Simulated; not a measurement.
**BaCeO3 (Pm-3m): following an unstable mode**

Wanted: the energy along a soft mode of BaCeO3 (Pm-3m) and the structure at the end.

Main program and level: unnamed code; DFT PBEsol+U, scalar-relativistic, plane waves, PAW.

The database entry behind the starting cell is an old determination (1934), so it need not match the best structure at ambient conditions.

## (1) Starting point

It takes space group Pm-3m (No. 221, cubic). The conventional cell has a = 4.428 Å, b = 4.428 Å, c = 4.428 Å, α = 90.00°, β = 90.00°, γ = 90.00°. Nearest to Ba lie 12 O at 3.13 Å. Nearest to Ce lie 6 O at 2.21 Å. Nearest to O lie 2 Ce at 2.21 Å and 4 Ba at 3.13 Å. Farther neighbours and most contacts between anions are not listed.

## (2) Response at finite wavevector

The cell comes from relaxations at this level that are not shown. Stability and thermal properties need the whole zone. Linear response on a 4×4×4 q mesh gives force constants as far as a supercell of that size would, and the tensors from the zone-centre run are typed in so that the long-range dipole term is interpolated apart.

Input file input.yaml:

```yaml
crystal:
  lattice:
    - [4.4276656135, 0.0, 0.0]
    - [0.0, 4.4276656135, 0.0]
    - [0.0, 0.0, 4.4276656135]
  atoms:
    - { symbol: Ba, position: [0.0, 0.0, 0.0] }
    - { symbol: Ce, position: [0.5, 0.5, 0.5] }
    - { symbol: O, position: [0.5, 0.5, 0.0] }
    - { symbol: O, position: [0.0, 0.5, 0.5] }
    - { symbol: O, position: [0.5, 0.0, 0.5] }
kpoints:
  mp_grid: { grid: [4, 4, 4] }
hamiltonian:
  xc: pbesol
  hubbard: { sites: [{ species: Ce, l: f, u_eff: 5.0 }] }
scf:
  occupations: { method: fixed }
  convergence: { dr2_threshold: 1.0e-10 }
output:
  eigenvalues: true
phonons:
  method: dfpt
  qmesh: [4, 4, 4]
  temperatures: { t_max: 1000, t_step: 50 }
  qpath:
    path:
      - [[0.0, 0.0, 0.0], [0.0, 0.5, 0.0], [0.5, 0.5, 0.0], [0.0, 0.0, 0.0], [0.5, 0.5, 0.5], [0.0, 0.5, 0.0]]
      - [[0.5, 0.5, 0.5], [0.5, 0.5, 0.0]]
    npoints: 10
  non_analytic_term:
    high_frequency_dielectric_tensor: [[5.0217, 0.0, 0.0], [0.0, 5.0217, 0.0], [0.0, 0.0, 5.0217]]
    born_effective_charges:
      - { species: Ba, tensor: [[2.7389, 0.0, 0.0], [0.0, 2.7389, 0.0], [0.0, 0.0, 2.7389]] }
      - { species: Ce, tensor: [[5.6118, 0.0, 0.0], [0.0, 5.6118, 0.0], [0.0, 0.0, 5.6118]] }
      - { species: O, tensor: [[-1.6895, 0.0, 0.0], [0.0, -1.6895, 0.0], [0.0, 0.0, -4.9716]] }
      - { species: O, tensor: [[-4.9716, 0.0, 0.0], [0.0, -1.6895, 0.0], [0.0, 0.0, -1.6895]] }
      - { species: O, tensor: [[-1.6895, 0.0, 0.0], [0.0, -4.9716, 0.0], [0.0, 0.0, -1.6895]] }
    source: "zone-centre run at this cell"
```

Command:

```console
> dft run input.yaml --threads 8 --pin off --max-ram 14336MiB --backend cpu --events-out ev --progress --plain --runs-dir out
```

Numbers of over 12 decimals in the logs are rounded to 6 here.

The log of the run:

```text
Ba: projections on atomic orbitals take those of the free atom [Kr 4d10] 5s2 5p6 6s2, of charge +0.00 (hamiltonian.pseudopotentials.projection_atoms); the dataset's partial waves leave at most 9.7e-6 of an orbital's norm unspanned inside its sphere
Ce: projections on atomic orbitals take those of the free atom [Kr 4d10] 4f1 5s2 5p6 5d1 6s2, of charge +0.00 (hamiltonian.pseudopotentials.projection_atoms); the dataset's partial waves leave at most 1.4e-5 of an orbital's norm unspanned inside its sphere
O: projections on atomic orbitals take those of the free atom [He] 2s2 2p4, of charge +0.00 (hamiltonian.pseudopotentials.projection_atoms); the dataset's partial waves leave at most 1.9e-8 of an orbital's norm unspanned inside its sphere
Engine: dft, x86_64-unknown-linux-gnu
Pseudopotentials: kind: paw
Pseudopotential: Ba, paw, valence charge 10, recommended cutoff 420 eV (normal), Ba.paw
Pseudopotential: Ce, paw, valence charge 12, recommended cutoff 420 eV (normal), Ce.paw
Pseudopotential: O, paw, valence charge 6, recommended cutoff 420 eV (normal), O.paw
Functional definition: PBEsol
  exchange = pbesol_x
  correlation = pbesol_c
Crystal: 5 atoms, lattice volume = 86.801 Å³
Basis set: ecut = 420 eV, 1743 PW (Γ), exchange–correlation on 60×60×60 points (8 copies of the dense FFT grid, shifted against one another)
Bands: 25, of which v1, the nominal top of the filled ones, is band 20 counted from 1 (19 counted from 0)
Symmetry: 48 space group operations
k-points: 10 of 64
Non-local potential: Ba, projectors of the file, l = 0: 3, l = 1: 2, l = 2: 2, l = 3: 2
Non-local potential: Ce, projectors of the file, l = 0: 3, l = 1: 2, l = 2: 2, l = 3: 3
Non-local potential: O, projectors of the file, l = 0: 2, l = 1: 2, l = 2: 1
PAW form: soft (Blöchl's): semilocal exchange-correlation on the pseudo side does not see the compensation charge
PAW frozen core: Ba, regenerated for the run's functional, and the local potential with it (the file was generated under x = pbe(κ = 0.804, μ = 0.219515), c = pbe(β = 0.066725))
PAW frozen core: Ce, regenerated for the run's functional, and the local potential with it (the file was generated under x = pbe(κ = 0.804, μ = 0.219515), c = pbe(β = 0.066725))
PAW frozen core: O, regenerated for the run's functional, and the local potential with it (the file was generated under x = pbe(κ = 0.804, μ = 0.219515), c = pbe(β = 0.066725))
PAW one-centre angular grid: Ba, 194 points (default); XC on 64 Gauss nodes
PAW one-centre angular grid: Ce, 590 points (default); XC on 64 Gauss nodes
PAW one-centre angular grid: O, 110 points (default); XC on 64 Gauss nodes
Initial density: superposition of atomic densities (chi_scale 0.1, normalization cell, long waves of neutral atoms under a Hubbard term (reshape's long-wave potential 0.00 eV rms, cloud 2.81 Å wide))
Initial wavefunctions: pseudopotential atomic-orbital guess
Functional: x = pbesol(κ = 0.804, μ = 0.123457), c = pbesol(β = 0.046)
SCF iter   1: F=—  HF=-14039.726533 eV  |F-HF|=—  |Δ(HF+E_count)|=         —  Δρ=1.43e-1  dr2=8.71e0  ethr=3.10e-3  ⟨swp⟩=5.4  Hψ=1205  notcnv=0  defer=22
preconditioner: auto → Resta (q_TF=auto, 2.398 Å⁻¹)  ε∞=4.3  [insulator: Δε(μ)=2.940 eV  Ē_g=13.250 eV  n_scr=18 (ndim 8)  ℏωp=23.9 eV  f_vac=0.001  ε∞_Penn≈4.3]
SCF iter   2: F=—  HF=-14036.355463 eV  |F-HF|=—  |Δ(HF+E_count)|=    3.37e0  Δρ=6.28e-2  dr2=1.16e0  ethr=3.10e-3  ⟨swp⟩=7.0  Hψ=863  notcnv=0  defer=21
SCF iter   3: F=—  HF=-14036.055088 eV  |F-HF|=—  |Δ(HF+E_count)|=   3.00e-1  Δρ=1.80e-2  dr2=2.30e-1  ethr=2.90e-3  ⟨swp⟩=5.2  Hψ=739  notcnv=0  defer=23
SCF iter   4: F=—  HF=-14036.047172 eV  |F-HF|=—  |Δ(HF+E_count)|=   7.92e-3  Δρ=9.43e-3  dr2=4.83e-2  ethr=5.76e-4  ⟨swp⟩=6.1  Hψ=654  notcnv=0  defer=31
SCF iter   5: F=—  HF=-14036.053018 eV  |F-HF|=—  |Δ(HF+E_count)|=   5.85e-3  Δρ=6.86e-3  dr2=4.21e-2  ethr=1.21e-4  ⟨swp⟩=6.3  Hψ=652  notcnv=0  defer=30
SCF iter   6: F=—  HF=-14036.047081 eV  |F-HF|=—  |Δ(HF+E_count)|=   5.94e-3  Δρ=3.10e-3  dr2=1.02e-2  ethr=1.05e-4  ⟨swp⟩=5.9  Hψ=630  notcnv=0  defer=26
SCF iter   7: F=—  HF=-14036.046717 eV  |F-HF|=—  |Δ(HF+E_count)|=   3.63e-4  Δρ=2.73e-3  dr2=7.48e-3  ethr=2.54e-5  ⟨swp⟩=2.6  Hψ=280  notcnv=0  defer=26
SCF iter   8: F=—  HF=-14036.046036 eV  |F-HF|=—  |Δ(HF+E_count)|=   6.82e-4  Δρ=1.68e-3  dr2=2.71e-3  ethr=1.87e-5  ⟨swp⟩=3.7  Hψ=306  notcnv=0  defer=28
SCF iter   9: F=—  HF=-14036.045551 eV  |F-HF|=—  |Δ(HF+E_count)|=   4.85e-4  Δρ=1.49e-4  dr2=2.41e-5  ethr=6.76e-6  ⟨swp⟩=4.9  Hψ=501  notcnv=0  defer=27
SCF iter  10: F=—  HF=-14036.045552 eV  |F-HF|=—  |Δ(HF+E_count)|=   6.90e-7  Δρ=2.34e-5  dr2=6.73e-7  ethr=6.02e-8  ⟨swp⟩=2.4  Hψ=397  notcnv=0  defer=26
SCF iter  11: F=—  HF=-14036.045550 eV  |F-HF|=—  |Δ(HF+E_count)|=   1.50e-6  Δρ=5.08e-6  dr2=1.02e-8  ethr=1.68e-9  ⟨swp⟩=2.4  Hψ=424  notcnv=0  defer=17
SCF iter  12: F=—  HF=-14036.045550 eV  |F-HF|=—  |Δ(HF+E_count)|=   3.86e-9  Δρ=1.18e-6  dr2=4.01e-10  ethr=2.55e-11  ⟨swp⟩=2.3  Hψ=423  notcnv=0  defer=17
SCF iter  13: F=—  HF=-14036.045550 eV  |F-HF|=—  |Δ(HF+E_count)|=  1.35e-10  Δρ=4.27e-7  dr2=1.59e-10  ethr=1.00e-12  ⟨swp⟩=16.0  Hψ=2220  notcnv=0
SCF iter  14: F=-14036.045550 eV  HF=-14036.045550 eV  |F-HF|=3.64e-12  |Δ(HF+E_count)|=  2.91e-11  Δρ=5.82e-8  dr2=2.42e-12  ethr=1.00e-12  ⟨swp⟩=6.0  Hψ=1173  notcnv=0
SCF 1 converged in 14 iterations: F = -14036.045550 eV  dr2 = 2.42e-12
  greatest PAW one-centre occupation: 0.993 electrons in one spin orbital (limit 2), on the Ce atom at site 1 (counted from 0), in its partial waves of l = 0
NSCF: frozen V_eff on 10 k-points
NSCF: frozen V_eff on 10 k-points
DFPT response loops at q = (0, 0, 0) (fractional): preconditioner auto → none (the input reference at scf.mixing.eps_inf says where Resta's filter doesn't serve); β = 0.50; Anderson in place of MSR1; while a model of the screening serves, it and β = 1 on shorter waves in the place of filter and β
NSCF: frozen V_eff on 48 k-points
DFPT response loops at q = (0, 0, 0.25) (fractional): preconditioner auto → Resta (q_TF=auto, 2.398 Å⁻¹)  ε∞=4.6 (no band partly filled); β = 1.00, the filter's whole step (`scf.mixing.beta` (0.50) is not read by the response loops at its default; to damp them type it under 1.00, their step now; it binds the ground state too); Anderson in place of MSR1; while a model of the screening serves, it and β = 1 on shorter waves in the place of filter and β
NSCF: frozen V_eff on 36 k-points
DFPT response loops at q = (0, 0, -0.5) (fractional): mixed as the last ones told, above
NSCF: frozen V_eff on 60 k-points
DFPT response loops at q = (0, 0.25, 0.25) (fractional): mixed as the last ones told, above
NSCF: frozen V_eff on 72 k-points
DFPT response loops at q = (0, 0.25, -0.5) (fractional): mixed as the last ones told, above
NSCF: frozen V_eff on 36 k-points
DFPT response loops at q = (0, -0.5, -0.5) (fractional): mixed as the last ones told, above
NSCF: frozen V_eff on 40 k-points
DFPT response loops at q = (0.25, 0.25, 0.25) (fractional): mixed as the last ones told, above
NSCF: frozen V_eff on 60 k-points
DFPT response loops at q = (0.25, 0.25, -0.5) (fractional): mixed as the last ones told, above
NSCF: frozen V_eff on 48 k-points
DFPT response loops at q = (0.25, -0.5, -0.5) (fractional): mixed as the last ones told, above
NSCF: frozen V_eff on 20 k-points
DFPT response loops at q = (-0.5, -0.5, -0.5) (fractional): mixed as the last ones told, above
SCF converged after 14 iterations
Free energy (F): -14036.045550 eV
Harris-Foulkes:  -14036.045550 eV  (|F-HF|=3.64e-12)
Internal energy: -14036.045550 eV  (E = F + TS)
E sigma→0 (E₀):  -14036.045550 eV
Fermi energy:    9.150916 eV
--- Per-component energies (eV) ---
  E_band       = -38.022876
  E_kinetic    = 1088.247771
  E_local      = -1745.708561  (includes V_loc(G=0)·N_el)
  E_nonlocal   = 128.598581
  E_hartree    = 633.582087
  E_xc         = -620.145642
  E_vxc        = -679.637451  (∫ρ·V_xc dr)
  E_hubbard    = 1.778013  (on-site DFT+U / exact-exchange correction)
  E_vhub       = 1.609671  (the Hubbard potential's part of the band-sum identity)
  E_paw        = -10972.891353  (= ΣΔE_a)
  E_vpaw       = -98.304321  (= ΣTr[D̂ρ^β])
  E_aug_tail   = 0.007236  (compensation charges beyond the density's cutoff)
  E_ewald      = -2549.997275
  E_core_change = 0.483592  (= ΣΔE_core)
  E_smearing   = -0.000000  (= −TS)
  E_closure    = -0.000000  (closes the sum)
  Σ components = -14036.045550   (vs F -14036.045550, Δ=0.00e0)
--- Band table (eV; the first three rows and the last of 10) ---
  k-point 0: bands = [... 16 lower, 7.9391, 9.1509, 9.1509, 9.1509, 12.4743, 12.6913, 12.6913, 12.6913, ... 1 higher]
  k-point 1: bands = [... 16 lower, 7.7415, 7.8888, 9.1007, 9.1007, 12.4415, 12.5158, 12.5158, 12.5674, ... 1 higher]
  k-point 2: bands = [... 16 lower, 7.5316, 7.5316, 9.0668, 9.0668, 12.3682, 12.4235, 12.4761, 12.4761, ... 1 higher]
  k-point 9: bands = [... 16 lower, 7.1296, 8.7916, 8.7916, 8.7916, 12.0321, 12.0321, 12.0321, 12.3858, ... 1 higher]
Occupation matrices written to <dir>
--- Phonons (Γ-DFPT): 4 representative perturbations + reference (Σ response iterations 33) ---
  ASR residual: 6.925e-5 → 0.000e0 eV/Å²; symmetrization residual: 7.265e-8 eV/Å²
  ASR residual per site (eV/Å²): 1.69e-5 5.93e-5 6.92e-5 6.92e-5 6.92e-5
  Γ frequencies (cm⁻¹): -90.85 -90.85 -90.85 0.00 0.00 0.00 34.33 34.33 34.33 161.13 161.13 161.13 459.01 459.01 459.01
--- Phonons (arbitrary-q DFPT): 10 irreducible q on the 4×4×4 mesh ---
  q = [0.0000, 0.0000, 0.0000] (star 1, of the zone-centre solve; hermiticity 1.27e-8, symmetrization 1.42e-12): -90.85 -90.85 -90.85 -0.00 0.00 0.00 34.33 34.33 34.33 161.13 161.13 161.13 459.01 459.01 459.01
  q = [0.0000, 0.0000, 0.2500] (star 6, 9 solved perturbations in 168 linear systems a pass and spin channel, the states on 24 of 64 k-point pairs; hermiticity 4.53e-9, symmetrization 4.38e-13): -71.72 -71.72 25.23 25.23 78.04 79.57 91.24 91.24 123.25 156.82 156.82 270.30 458.15 458.15 653.27
  q = [0.0000, 0.0000, -0.5000] (star 3, 9 solved perturbations in 126 linear systems a pass and spin channel, the states on 18 of 64 k-point pairs; hermiticity 1.87e-9, symmetrization 5.55e-13): -44.14 -44.14 24.64 24.64 94.42 105.62 134.44 134.44 143.88 143.88 153.61 307.33 457.12 457.12 664.41
  q = [0.0000, 0.2500, 0.2500] (star 12, 9 solved perturbations in 216 linear systems a pass and spin channel, the states on 30 of 64 k-point pairs; hermiticity 9.45e-9, symmetrization 1.52e-13): -110.59 -67.07 -49.33 43.88 70.60 89.63 107.17 116.03 154.04 176.68 209.94 282.25 442.85 457.19 679.90
  q = [0.0000, 0.2500, -0.5000] (star 12, 15 solved perturbations in 288 linear systems a pass and spin channel, the states on 36 of 64 k-point pairs; hermiticity 1.15e-8, symmetrization 6.76e-14): -123.12 -52.36 -49.40 -10.36 82.65 102.13 130.40 138.35 144.15 208.82 227.31 303.31 437.50 456.08 695.96
  q = [0.0000, -0.5000, -0.5000] (star 3, 9 solved perturbations in 126 linear systems a pass and spin channel, the states on 18 of 64 k-point pairs; hermiticity 2.94e-9, symmetrization 2.44e-13): -160.17 -80.03 -80.03 40.84 109.17 124.86 124.86 144.58 144.58 255.12 255.12 299.26 426.88 454.89 718.20
  q = [0.2500, 0.2500, 0.2500] (star 8, 4 solved perturbations in 116 linear systems a pass and spin channel, the states on 20 of 64 k-point pairs; hermiticity 1.01e-8, symmetrization 4.24e-13): -114.52 -103.95 -103.95 -17.65 -17.65 53.63 163.93 171.46 171.46 217.43 217.43 282.49 440.58 440.58 701.86
  q = [0.2500, 0.2500, -0.5000] (star 12, 9 solved perturbations in 216 linear systems a pass and spin channel, the states on 30 of 64 k-point pairs; hermiticity 1.03e-8, symmetrization 6.64e-14): -133.57 -118.46 -101.73 -32.12 -27.42 46.49 164.31 182.74 214.90 228.94 231.70 293.46 432.99 438.24 717.66
  q = [0.2500, -0.5000, -0.5000] (star 6, 9 solved perturbations in 168 linear systems a pass and spin channel, the states on 24 of 64 k-point pairs; hermiticity 5.01e-9, symmetrization 2.02e-13): -166.66 -130.78 -130.78 -27.37 -27.37 26.41 179.57 213.09 213.09 257.51 257.51 282.56 423.32 433.60 734.74
  q = [-0.5000, -0.5000, -0.5000] (star 1, 4 solved perturbations in 53 linear systems a pass and spin channel, the states on 10 of 64 k-point pairs; hermiticity 1.83e-9, symmetrization 4.08e-13): -173.09 -173.09 -173.09 -31.95 -31.95 -31.95 229.75 229.75 229.75 264.86 264.86 264.86 419.67 419.67 748.79
  sum rule: each row above includes the acoustic sum rule's correction from the zone centre's row sums; it moved no ω² by more than (1.08 cm⁻¹)²
  mesh force constants: q→R imaginary residual 1.40e-18; ASR residual 6.925e-5 → 0.000e0 eV/Å²; symmetrization residual 2.487e-14 eV/Å²
  interpolated dispersion: 63 rows × 15 modes
  density of states and harmonic sums: on the 16×16×16 q-mesh, interpolated from the force constants of a 4×4×4 supercell (with the dipole–dipole term of supplied tensors)
  largest difference from the sums on the solved wave vectors: F 1.10e-1 eV, S 1.39e-4 and C_V 3.26e-5 eV/K
  zero-point energy: 0.178826 eV/cell   skipped modes (ω ≤ 0): 593, of them read as no rigid motion or as one in doubt: 590 (3.618e0 modes/cell left out, lowest -173.09 cm⁻¹)   left out of the sums: 2.41e-1 of the cell's modes: C_V's classical limit lies that fraction below 3 k_B per atom; for a crystal, a wire or a layer, F and S can be off by more, and a phonons.interpolated_qmesh denser along its periods is the remedy for the sampling
```

It took 2.4 min on 8 threads of AMD EPYC 7R43, shared host; peak memory 2 GiB.

Reading the cycles: dr2 is the Hartree energy of the density residual (eV), the measure of convergence; HF is the Harris–Foulkes estimate of the energy, which meets the free energy F at convergence.

A gap read on the k-mesh alone can miss the band edges.

This step gave:

- gap on the k-mesh: 2.881 eV
- volume per atom: 17.36 Å³
- sum-rule residual before enforcement: 6.92e-5 eV/Å²
- lowest frequency on the path: -173.1 cm⁻¹
- point group: m-3m
- highest frequency on the path or at a solved wavevector: 748.8 cm⁻¹
- highest optical mode at the zone centre (no LO-TO term): 459.0 cm⁻¹
- lowest optical zone-centre mode: -90.85 cm⁻¹
- lowest mode on the q mesh (acoustic modes at Γ apart): -173.1 cm⁻¹

Frequencies (cm⁻¹) solved at each irreducible wavevector; negative means imaginary. Frequencies by wavevector, by row:

```tsv
q in reciprocal lattice units	star	mode 1	mode 2	mode 3	mode 4	mode 13	mode 14	mode 15
0 0 0	1	-90.8	-90.8	-90.8	0	459	459	459
0 0 0.25	6	-71.7	-71.7	25.2	25.2	458.1	458.1	653.3
0 0 -0.5	3	-44.1	-44.1	24.6	24.6	457.1	457.1	664.4
0 0.25 0.25	12	-110.6	-67.1	-49.3	43.9	442.9	457.2	679.9
0 0.25 -0.5	12	-123.1	-52.4	-49.4	-10.4	437.5	456.1	696
0 -0.5 -0.5	3	-160.2	-80	-80	40.8	426.9	454.9	718.2
0.25 0.25 0.25	8	-114.5	-104	-104	-17.6	440.6	440.6	701.9
0.25 0.25 -0.5	12	-133.6	-118.5	-101.7	-32.1	433	438.2	717.7
0.25 -0.5 -0.5	6	-166.7	-130.8	-130.8	-27.4	423.3	433.6	734.7
-0.5 -0.5 -0.5	1	-173.1	-173.1	-173.1	-31.9	419.7	419.7	748.8
```

Interpolated from a 4×4×4 q mesh, with the LO-TO term (at Γ the limit along the path; where Γ stands inside the path, tables give the limit on arrival). Phonon branches along the path, in cm⁻¹:

```tsv
point	branch 1	branch 2	branch 3	branch 4	branch 12	branch 13	branch 14	branch 15
Γ	-91	-91	0	0	229	459	459	644
halfway	-72	-72	25	25	270	458	458	653
X	-44	-44	25	25	307	457	457	664
halfway	-123	-52	-49	-10	303	438	456	696
M	-160	-80	-80	41	299	427	455	718
halfway	-111	-67	-49	44	282	443	457	680
Γ	-91	-91	0	0	229	459	459	644
halfway	-114	-104	-104	-18	282	441	441	702
R	-173	-173	-173	-32	265	420	420	749
halfway	-134	-118	-102	-32	294	433	438	718
X	-44	-44	25	25	307	457	457	664
jump to R	-173	-173	-173	-32	265	420	420	749
halfway	-167	-131	-131	-27	283	423	434	735
M	-160	-80	-80	41	299	427	455	718
```

Symmetry leaves 10 wavevectors to solve. The lowest mode among them, the acoustic zeros apart, lies at q = (-0.5, -0.5, -0.5) and is imaginary, 173.1i cm⁻¹, so the energy falls along it.

## (3) The mode frozen in, largest atomic shift 0 Å

The mode followed lies at q = (-0.5, -0.5, -0.5) with frequency 173.1i cm⁻¹ and is 3-fold degenerate, the softest among the wavevectors solved. At small amplitude the distorted cell has space group no. 140 by a symmetry search on the positions. The undistorted cell that holds it gives the zero of energy on the same k mesh.

System of this step: BaCeO3. Symmetry: Pm-3m, No. 221, cubic system. Conventional cell: a = 4.428 Å, b = 4.428 Å, c = 4.428 Å, α = 90.00°, β = 90.00°, γ = 90.00°. Ba has 12 O at 3.13 Å nearest. Nearest to Ce lie 6 O at 2.21 Å. Nearest to O lie 2 Ce at 2.21 Å and 4 Ba at 3.13 Å. Farther neighbours and most contacts between anions are not listed.

Input file input.yaml:

```yaml
crystal:
  lattice:
    - [4.4276656135, 4.4276656135, 0.0]
    - [4.4276656135, 0.0, 4.4276656135]
    - [4.4276656135, 0.0, -4.4276656135]
  atoms:
    - { symbol: Ba, position: [0.0, 0.0, 0.0] }
    - { symbol: Ba, position: [0.0, 0.5, 0.5] }
    - { symbol: Ce, position: [0.5, 0.25, 0.75] }
    - { symbol: Ce, position: [0.5, 0.75, 0.25] }
    - { symbol: O, position: [0.5, 0.0, 0.0] }
    - { symbol: O, position: [0.5, 0.5, 0.5] }
    - { symbol: O, position: [0.5, 0.0, 0.5] }
    - { symbol: O, position: [0.5, 0.5, 0.0] }
    - { symbol: O, position: [0.0, 0.5, 0.0] }
    - { symbol: O, position: [0.0, 0.0, 0.5] }
kpoints:
  mp_grid: { grid: [4, 4, 4] }
hamiltonian:
  xc: pbesol
  hubbard: { sites: [{ species: Ce, l: f, u_eff: 5.0 }] }
scf:
  occupations: { method: gaussian, width: 0.02 }
output:
  forces: true
  stress: true
  eigenvalues: true
```

The log of the run:

```text
[...]
band count auto-derived: 59, from the close of a first SCF at 50 (N_el = 80.0; filled up to band 40; 50 by the electrons, moments and atoms)
[...]
Crystal: 10 atoms, lattice volume = 173.602 Å³
Basis set: ecut = 420 eV, 3383 PW (Γ), exchange–correlation on 90×90×90 points (8 copies of the dense FFT grid, shifted against one another)
[...]
k-point 0: bands = [... 36 lower, 8.7921, 9.1499, 9.1499, 9.1499, 12.0240, 12.0240, 12.0240, 12.3757, ... 15 higher]
  k-point 1: bands = [... 36 lower, 8.6329, 8.6717, 8.6717, 8.8486, 12.1506, 12.1506, 12.1613, 12.4008, ... 15 higher]
  k-point 2: bands = [... 36 lower, 8.2011, 8.2011, 8.2828, 8.2828, 12.3700, 12.3700, 12.3700, 12.3700, ... 15 higher]
  k-point 7: bands = [... 36 lower, 8.4185, 8.4185, 9.0543, 9.0543, 12.2781, 12.2781, 12.3402, 12.3402, ... 15 higher]
Occupation matrices written to <dir>
[key lines of the parts left out:]
SCF converged after 14 iterations (11 of them on 50 bands)
Free energy (F): -28072.083978 eV
Fermi energy:    10.586981 eV
P = ⅓ Tr σ = 0.0169 GPa (0.169 kbar)
```

The job ended after 3.2 s (8 threads; peak memory 0.81 GiB; 18 s of CPU time).

This step gave:

```yaml
pressure: 0.01686 GPa
gap_on_the_k_mesh: 2.874 eV
energy_from_the_undistorted_cell: 0 meV/atom
```

At this level the gap is 2.87 eV on the k-mesh of the self-consistent run, which can miss the band edges.

(Continued in part 2 of 3.)

[Logs are printed without paths, hosts, clocks, repeated set-up lines and the standing remarks that a program may print on its own settings, such as how far it seeks lower states.]

[Hosts, paths, dates, database ids (printed as entryN), source tags and the programs' standing remarks are cut or masked in the printed files.]
